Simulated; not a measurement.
# The (110) face of hcp Be (28-atom slab): surface electronic structure, part 4 of 5

Wanted: the bands by layer, the work function or ionisation potential, and valence spectra of the (110) face of hcp Be (28-atom slab).

DFT, PBEsol, plane-wave PAW, default files, scalar-relativistic.

So far, work function, upper face (eV): step 2 (relaxation) 3.98; step 3 (bands by layer) 4.02.

## Step 4: Before relaxation

The unrelaxed cell shows how much of the result comes from relaxation.

Input file input.yaml:

```yaml
crystal:
  lattice:
    - [3.5842, 0.0, 0.0]
    - [0.0, 3.9582557106, 0.0]
    - [0.0, 0.0, 28.8544500001]
  atoms:
    - { symbol: Be, position: [0.75, 0.333333333, 0.757403104] }
    - { symbol: Be, position: [0.25, 0.666666667, 0.757403104] }
    - { symbol: Be, position: [0.75, 0.833333333, 0.717802627] }
    - { symbol: Be, position: [0.25, 0.166666667, 0.717802627] }
    - { symbol: Be, position: [0.75, 0.333333333, 0.678202149] }
    - { symbol: Be, position: [0.25, 0.666666667, 0.678202149] }
    - { symbol: Be, position: [0.75, 0.833333333, 0.638601671] }
    - { symbol: Be, position: [0.25, 0.166666667, 0.638601671] }
    - { symbol: Be, position: [0.75, 0.333333333, 0.599001194] }
    - { symbol: Be, position: [0.25, 0.666666667, 0.599001194] }
    - { symbol: Be, position: [0.75, 0.833333333, 0.559400716] }
    - { symbol: Be, position: [0.25, 0.166666667, 0.559400716] }
    - { symbol: Be, position: [0.75, 0.333333333, 0.519800239] }
    - { symbol: Be, position: [0.25, 0.666666667, 0.519800239] }
    - { symbol: Be, position: [0.75, 0.833333333, 0.480199761] }
    - { symbol: Be, position: [0.25, 0.166666667, 0.480199761] }
    - { symbol: Be, position: [0.75, 0.333333333, 0.440599284] }
    - { symbol: Be, position: [0.25, 0.666666667, 0.440599284] }
    - { symbol: Be, position: [0.75, 0.833333333, 0.400998806] }
    - { symbol: Be, position: [0.25, 0.166666667, 0.400998806] }
    - { symbol: Be, position: [0.75, 0.333333333, 0.361398329] }
    - { symbol: Be, position: [0.25, 0.666666667, 0.361398329] }
    - { symbol: Be, position: [0.75, 0.833333333, 0.321797851] }
    - { symbol: Be, position: [0.25, 0.166666667, 0.321797851] }
    - { symbol: Be, position: [0.75, 0.333333333, 0.282197373] }
    - { symbol: Be, position: [0.25, 0.666666667, 0.282197373] }
    - { symbol: Be, position: [0.75, 0.833333333, 0.242596896] }
    - { symbol: Be, position: [0.25, 0.166666667, 0.242596896] }
kpoints:
  mp_grid: { grid: [10, 10, 1] }
scf:
  occupations: { method: fermi_dirac, width: 0.05 }
  n_extra_bands: 20
hamiltonian:
  xc: pbesol
  pseudopotentials: { kind: paw }
output:
  forces: true
  write_potential: true
  volumetric_format: []
  efg: { contact_densities: true }
  dos:
    projected:
      site_lists:
        layer_1: [0, 1]
        layer_2: [2, 3]
        layer_3: [4, 5]
        middle: [10, 11, 12, 13, 14, 15, 16, 17]
        other_layers: [6, 7, 8, 9, 18, 19, 20, 21, 22, 23, 24, 25, 26, 27]
    de: 0.05
    e_range: [-30, 12]
    method: { smearing: { sigma: 0.15, scheme: gaussian } }
  eigenstates:
    kpoints:
      - [0.5, 0.0, 0.0]
      - [0.45, 0.0, 0.0]
      - [0.4, 0.0, 0.0]
      - [0.35, 0.0, 0.0]
      - [0.3, 0.0, 0.0]
      - [0.25, 0.0, 0.0]
      # [... 28 more points ...]
      - [0.5, 0.125, 0.0]
      - [0.5, 0.0625, 0.0]
    e_range: [-8.0, 4.0]
    unfold:
      supercell_matrix: [[1, 0, 0], [0, 1, 0], [0, 0, 1]]
      layers:
        axis: 3
        edges: [0.10397, 0.341597, 0.400997, 0.599003, 0.6584, 0.896028]
```

Run with:

```bash
$ dft run input.yaml --threads 4 --pin off --max-ram 10240MiB --backend cpu --events-out ev --progress --plain --runs-dir out
```

Numbers of over 12 decimals in the logs are rounded to 6 here.

Log:

```text
[...]
Crystal: 28 atoms, lattice volume = 409.363 Å³
Basis set: ecut = 420 eV, 7947 PW (Γ), exchange–correlation on 48×54×400 points (8 copies of the dense FFT grid, shifted against one another)
Bands: 48, of which v1, the nominal top of the filled ones, is band 28 counted from 1 (27 counted from 0)
Symmetry: 8 space group operations
[...]
k-points: 36 of 100
[...]
SCF iter   1: F=—  HF=-2525.550006 eV  |F-HF|=—  |Δ(HF+E_count)|=         —  Δρ=2.73e-3  dr2=1.20e0  ethr=1.77e-3  ⟨swp⟩=12.9  Hψ=14621  notcnv=0  defer=144
[...]
SCF iter   7: F=-2525.495763 eV  HF=-2525.495763 eV  |F-HF|=1.37e-8  |Δ(HF+E_count)|=   4.64e-8  Δρ=1.69e-6  dr2=2.82e-8  ethr=1.79e-10  ⟨swp⟩=25.8  Hψ=18584  notcnv=0
SCF 1 converged in 7 iterations: F = -2525.495763 eV  dr2 = 2.82e-8
[...]
SCF converged after 7 iterations
Free energy (F): -2525.495763 eV
[...]
Internal energy: -2525.477494 eV  (E = F + TS)
E sigma→0 (E₀):  -2525.486629 eV
Entropy (-TS):   -0.018269 eV (-0.652 meV/atom)
Fermi energy:    2.648109 eV
[...]
--- Forces (eV/Å), atoms counted from 1 ---
  atom   1  Be    -0.00000000    -0.15366951    -0.60765616
  atom   2  Be     0.00000000     0.15366951    -0.60765616
  atom   3  Be     0.00000000     0.08699011     0.30169327
  atom   4  Be     0.00000000    -0.08699011     0.30169327
  atom   5  Be     0.00000000     0.06404257     0.21838118
  atom   6  Be     0.00000000    -0.06404257     0.21838118
  atom   7  Be     0.00000000    -0.03194633    -0.03514559
  atom   8  Be     0.00000000     0.03194633    -0.03514559
  atom   9  Be    -0.00000000     0.02344640    -0.06502801
  atom  10  Be     0.00000000    -0.02344640    -0.06502801
  atom  11  Be    -0.00000000    -0.00225405     0.02918575
  atom  12  Be     0.00000000     0.00225405     0.02918575
  atom  13  Be    -0.00000000    -0.00662524     0.04701717
  atom  14  Be    -0.00000000     0.00662524     0.04701717
  atom  15  Be    -0.00000000    -0.00662524    -0.04701717
  atom  16  Be    -0.00000000     0.00662524    -0.04701717
  atom  17  Be    -0.00000000    -0.00225405    -0.02918575
  atom  18  Be     0.00000000     0.00225405    -0.02918575
  atom  19  Be    -0.00000000     0.02344640     0.06502801
  atom  20  Be     0.00000000    -0.02344640     0.06502801
  atom  21  Be     0.00000000    -0.03194633     0.03514559
  atom  22  Be     0.00000000     0.03194633     0.03514559
  atom  23  Be     0.00000000     0.06404257    -0.21838118
  atom  24  Be     0.00000000    -0.06404257    -0.21838118
  atom  25  Be     0.00000000     0.08699011    -0.30169327
  atom  26  Be     0.00000000    -0.08699011    -0.30169327
  atom  27  Be    -0.00000000    -0.15366951     0.60765616
  atom  28  Be     0.00000000     0.15366951     0.60765616
  max |Σ_I F_I| component: 2.78e-17 eV/Å
[...]
atom   1  Be V_zz =    +0.722450   η = 0.0285   by run symmetry: allowed
            electrostatic potential = -236.031320 V   contact ρ = 235.876624 e/Å³
  atom   2  Be V_zz =    +0.722450   η = 0.0285   by run symmetry: allowed
            electrostatic potential = -236.031320 V   contact ρ = 235.876624 e/Å³
  atom   3  Be V_zz =    +0.135974   η = 0.4003   by run symmetry: allowed
            electrostatic potential = -237.099700 V   contact ρ = 235.733118 e/Å³
  atom   4  Be V_zz =    +0.135974   η = 0.4003   by run symmetry: allowed
            electrostatic potential = -237.099700 V   contact ρ = 235.733118 e/Å³
  atom   5  Be V_zz =    +0.040994   η = 0.2183   by run symmetry: allowed
            electrostatic potential = -236.810236 V   contact ρ = 235.660759 e/Å³
  atom   6  Be V_zz =    +0.040994   η = 0.2183   by run symmetry: allowed
            electrostatic potential = -236.810236 V   contact ρ = 235.660759 e/Å³
  atom   7  Be V_zz =    +0.041117   η = 0.1490   by run symmetry: allowed
            electrostatic potential = -236.822504 V   contact ρ = 235.659883 e/Å³
  atom   8  Be V_zz =    +0.041117   η = 0.1490   by run symmetry: allowed
            electrostatic potential = -236.822504 V   contact ρ = 235.659883 e/Å³
  atom   9  Be V_zz =    -0.045738   η = 0.4468   by run symmetry: allowed
            electrostatic potential = -236.786550 V   contact ρ = 235.661282 e/Å³
  atom  10  Be V_zz =    -0.045738   η = 0.4468   by run symmetry: allowed
            electrostatic potential = -236.786550 V   contact ρ = 235.661282 e/Å³
  atom  11  Be V_zz =    -0.031875   η = 0.2621   by run symmetry: allowed
            electrostatic potential = -236.782796 V   contact ρ = 235.661178 e/Å³
  atom  12  Be V_zz =    -0.031875   η = 0.2621   by run symmetry: allowed
            electrostatic potential = -236.782796 V   contact ρ = 235.661178 e/Å³
  atom  13  Be V_zz =    +0.034078   η = 0.5611   by run symmetry: allowed
            electrostatic potential = -236.780977 V   contact ρ = 235.652764 e/Å³
  atom  14  Be V_zz =    +0.034078   η = 0.5611   by run symmetry: allowed
            electrostatic potential = -236.780977 V   contact ρ = 235.652764 e/Å³
  atom  15  Be V_zz =    +0.034078   η = 0.5611   by run symmetry: allowed
            electrostatic potential = -236.780977 V   contact ρ = 235.652764 e/Å³
  atom  16  Be V_zz =    +0.034078   η = 0.5611   by run symmetry: allowed
            electrostatic potential = -236.780977 V   contact ρ = 235.652764 e/Å³
  atom  17  Be V_zz =    -0.031875   η = 0.2621   by run symmetry: allowed
            electrostatic potential = -236.782796 V   contact ρ = 235.661178 e/Å³
  atom  18  Be V_zz =    -0.031875   η = 0.2621   by run symmetry: allowed
            electrostatic potential = -236.782796 V   contact ρ = 235.661178 e/Å³
  atom  19  Be V_zz =    -0.045738   η = 0.4468   by run symmetry: allowed
            electrostatic potential = -236.786550 V   contact ρ = 235.661282 e/Å³
  atom  20  Be V_zz =    -0.045738   η = 0.4468   by run symmetry: allowed
            electrostatic potential = -236.786550 V   contact ρ = 235.661282 e/Å³
  atom  21  Be V_zz =    +0.041117   η = 0.1490   by run symmetry: allowed
            electrostatic potential = -236.822504 V   contact ρ = 235.659883 e/Å³
  atom  22  Be V_zz =    +0.041117   η = 0.1490   by run symmetry: allowed
            electrostatic potential = -236.822504 V   contact ρ = 235.659883 e/Å³
  atom  23  Be V_zz =    +0.040994   η = 0.2183   by run symmetry: allowed
            electrostatic potential = -236.810236 V   contact ρ = 235.660759 e/Å³
  atom  24  Be V_zz =    +0.040994   η = 0.2183   by run symmetry: allowed
            electrostatic potential = -236.810236 V   contact ρ = 235.660759 e/Å³
  atom  25  Be V_zz =    +0.135974   η = 0.4003   by run symmetry: allowed
            electrostatic potential = -237.099700 V   contact ρ = 235.733118 e/Å³
  atom  26  Be V_zz =    +0.135974   η = 0.4003   by run symmetry: allowed
            electrostatic potential = -237.099700 V   contact ρ = 235.733118 e/Å³
  atom  27  Be V_zz =    +0.722450   η = 0.0285   by run symmetry: allowed
            electrostatic potential = -236.031320 V   contact ρ = 235.876624 e/Å³
  atom  28  Be V_zz =    +0.722450   η = 0.0285   by run symmetry: allowed
            electrostatic potential = -236.031320 V   contact ρ = 235.876624 e/Å³
--- Band table (eV; the first three rows and the last of 36) ---
  k-point 0: bands = [... 24 lower, 1.7371, 1.8567, 2.5185, 2.6577, 2.7865, 3.3954, 3.4378, 3.7820, ... 16 higher]
  k-point 1: bands = [... 24 lower, 2.0628, 2.1364, 2.2342, 2.8729, 2.9418, 3.2962, 3.6749, 3.8044, ... 16 higher]
  k-point 2: bands = [... 24 lower, 2.1098, 2.5548, 2.6471, 3.1305, 3.2418, 3.5358, 3.8449, 3.8758, ... 16 higher]
  k-point 35: bands = [... 24 lower, -0.2840, -0.2840, -0.2840, -0.2840, 3.4154, 3.4154, 3.4154, 3.4154, ... 16 higher]
```

Wall time 38 s (4 threads of Arm Neoverse V2, shared host); peak memory 1.3 GiB; 2.5 min of CPU time.

Numbers from this step:

```
free energy                                    : -2525.4958 eV
energy at zero smearing                        : -2525.4866 eV
smearing term TS                               : 0.01827 eV
Fermi energy                                   : 2.648 eV
share of occupied states in no projected shell : 0.3687 of the occupied states in the window
DOS at the Fermi level                         : 2.237 states/eV/cell
work function, upper face                      : 4.002 eV
work function, lower face                      : 4.002 eV
```

A(k,E), total over k along the path and E. Zero: Fermi level.

Ten even steps from '_' (0.1 eV⁻¹) to '@' (14.7 eV⁻¹), each cell a mean:
```
__::--====**%%++++::..--::::::--::--==::____::::::--::--==--====----______
....____====..**..--==::----::..::::__::::**____________________..##____..
__..__==::....::==......::....::::__::__**====::::==::::::::::::::__**::__
__..**++--..____::::__..::++==::__..__++--____....__::::..::::::::==--==__
@@##--..__........==##++++++**++##%%##++::::::::::__________________::++@@
::--::............------::::==++----==::::::::::::======++============--::
::........____::..__..::--..::----::__________________________________::::
__..__....::--..::--::....::--==--::--::__________________________________
____::--::..::----::::..::--..__::------::________________________________
::--::..----::........--::::..::::--..::::::__________________________::::
==::::::::--::::--::::::==::::..::..++========______________________======
::----::--::::--::----::..........::__::::::::==--______________====::..::
----::==------====----::....::--::..::::==++====::====----======..==--==--
--==--..::::----..::::::::::....__..______::--..--::__..______::==..::----
__::::==..::....::----::::::::______________::------==::==::==::::====::__
......__--::::--::::::::..__..::......::..::::++--::..==..==::::::==::::..
__......__....----::::::::::..____..____________++====::==::--==**________
::__....::......________............______..::::::--==--==--====__::::::::
__::......::::..________..::........::::....____::----++..++----::________
::__..::....______..__..__....__....______::::::__..======++--::__..::::::
__::....::....______________--::__..::::::____::::..::--%%--::__::::..____
..::..::________............__..::....::::::::__::::::--__--::::::__..::..
```
Columns: k along the path (Å⁻¹) from 0 to 3.34 (not evenly spaced); rows upwards: E (eV) from -7.7 to 3.7.

Peaks of A(k,E) at the labelled points: for each region the eleven nearest the zero at most, each over 6 % of that point's highest, and the highest may be left out; weight and spread sum the levels within three half widths or 0.3 eV, so near peaks share levels. Peaks of the spectral function, the first 40 of 129 rows:

```
point  weight on  E (eV)  A (1/eV)  weight near the peak  rms spread of levels (eV)
    X      total   -3.02     16.64                     4                      0.042
    X      total   -2.96     16.38                     4                      0.042
    X      total    -2.4     13.05                     2                          0
    X      total   -1.76     14.13                     4                      0.079
    X      total    -1.6     14.07                     4                      0.079
    X      total   -1.06     12.65                     2                          0
    X      total    0.44     12.95                     2                          0
    X      total    0.82      13.4                     2                          0
    X      total     1.3     25.65                     8                        0.1
    X      total     1.5     26.86                     8                        0.1
    X      total    2.72     12.87                     2                          0
    X        top   -3.02      3.42                 0.902                      0.041
    X        top   -2.94     3.962                 0.902                      0.041
    X        top    -2.4     3.574                  0.55                          0
    X        top   -1.76      3.41                  1.04                      0.079
    X        top    -1.6     3.916                  1.04                      0.079
    X        top   -1.06     3.092                 0.489                          0
    X        top    0.44     2.841                 0.438                          0
    X        top    0.82     3.122                 0.468                          0
    X        top     1.3     5.849                  1.57                      0.099
    X        top     1.5     4.428                  1.57                      0.099
    X        top    2.72     3.394                 0.527                          0
    X     middle   -3.02     4.145                 1.049                      0.041
    X     middle   -2.94     4.609                 1.049                      0.041
    X     middle    -2.4     4.101                 0.628                          0
    X     middle   -1.76     4.688                 1.357                      0.079
    X     middle    -1.6     4.866                 1.357                      0.079
    X     middle   -1.06     3.497                  0.55                          0
    X     middle    0.44     4.046                 0.622                          0
    X     middle    0.82     5.146                 0.773                          0
    X     middle     1.3     9.192                 2.902                      0.098
    X     middle     1.5     9.825                 2.902                      0.098
    X     middle    2.72     4.471                 0.697                          0
    Γ      total   -1.56     11.97                     2                      0.015
    Γ      total   -1.14     6.924                     2                      0.119
    Γ      total    -0.9      7.66                     3                      0.148
    Γ      total    -0.8      7.61                     2                       0.06
    Γ      total   -0.12     7.418                     3                      0.109
    Γ      total    0.02     7.931                     3                      0.109
    Γ      total    0.14     7.637                     3                      0.109
```

This run's widths, added to any smearing of the DOS itself: Gaussian 0.3 eV, Lorentzian 0.05 eV plus 0.05 an eV of depth. Intensity against binding energy, zero at the Fermi level; values in % of the maximum within 13 eV:

```
binding energy (eV)  21.2 eV  100 eV  900 eV  1486.7 eV  9251.7 eV
                 -1     1.18    1.12    1.04       1.04       1.02
                  0     15.9    9.41    5.82       5.63       5.32
                  1     49.1    29.1    18.2       17.7       16.8
                  2     86.4    69.4    53.0       51.9       49.7
                  3     93.2    89.6    77.0       75.9       73.4
                  4     84.9    95.8    89.9       89.2       87.0
                  5     68.5    88.3    94.9       95.4       95.0
                  6     59.8    83.5    95.7       96.6       96.9
                  7     49.8    71.1    86.1       87.2       88.1
                  8     40.1    57.3    72.6       73.8       74.9
                  9     30.9    43.2    57.7       58.9       60.1
                 10     20.0    26.5    38.6       39.7       41.2
                 11     7.10    8.74    14.2       14.8       15.6
                 12        -    2.22    3.16       3.25       3.37
```

The planar mean, electrostatic potential oscillates, so the rows of the table below give means over windows of 1.15 Å about each position, cut where the curve ends. Its maxima inside the range that stand out by 2 % of the span (Å: eV): 7.5: -5.62, 8.7: -5.77, 9.8: -5.84, 11.0: -5.85, 12.1: -5.84, 13.3: -5.83, 14.4: -5.84, 15.6: -5.83, 16.7: -5.84, 17.9: -5.85, 19.0: -5.84, 20.2: -5.77, 21.4: -5.62. Its minima: 7.1: -7.86, 8.1: -8.11, 9.2: -8.38, 10.4: -8.44, 11.5: -8.45, 12.7: -8.47, 13.9: -8.49, 15.0: -8.49, 16.2: -8.47, 17.3: -8.45, 18.5: -8.44, 19.6: -8.38, 20.8: -8.11, 21.8: -7.86.

From the Fermi level. The planar mean, electrostatic potential by z; means over each step:

```
z (Å)  planar mean, electrostatic potential (eV)
 0.57                                       4.00
 1.72                                       4.00
 2.88                                       4.00
 4.02                                       3.98
 5.17                                       3.58
 6.33                                      -1.34
 7.47                                      -6.80
 8.62                                      -7.05
 9.77                                      -7.17
10.92                                      -7.20
12.07                                      -7.20
13.22                                      -7.21
14.37                                      -7.22
15.52                                      -7.21
16.67                                      -7.20
17.82                                      -7.20
18.97                                      -7.18
20.12                                      -7.07
21.27                                      -6.85
22.42                                      -2.26
23.57                                       3.46
24.72                                       3.97
25.87                                       4.00
27.02                                       4.00
28.17                                       4.00
```

Spectra as before, but with a recipe of its own (widths, and in some runs the light), which changes peak heights and what is resolved: Gaussian 0.3 eV, Lorentzian 0.05 eV plus 0.05 times the binding energy, unpolarised light, analyser at 54.7°, emission 60° from the normal, Fermi edge at 300 K; some photon energies differ too.

Levels are drawn here with a half width of 0.05 eV, so heights of A(k,E) don't compare between steps with other widths.

Side by side:

```
                               quantity  this run  base run  difference
         work function, upper face (eV)     4.002    4.0161     -0.0141
         work function, lower face (eV)     4.002    4.0161     -0.0141
DOS at the Fermi level (states/eV/cell)    2.2369    3.1455      -0.909
```

(Part 4 of 5 ends here.)

[Logs are printed without paths, hosts, clocks, repeated set-up lines and the standing remarks that a program may print on its own settings, such as how far it seeks lower states.]

[Hosts, paths, dates, database ids (printed as entryN), source tags and the programs' standing remarks are cut or masked in the printed files.]

[Maps of the electrostatic potential energy from the program leave out the sawtooth potential of an applied field or a dipole correction, so their vacuum need not be flat; work functions include it.]
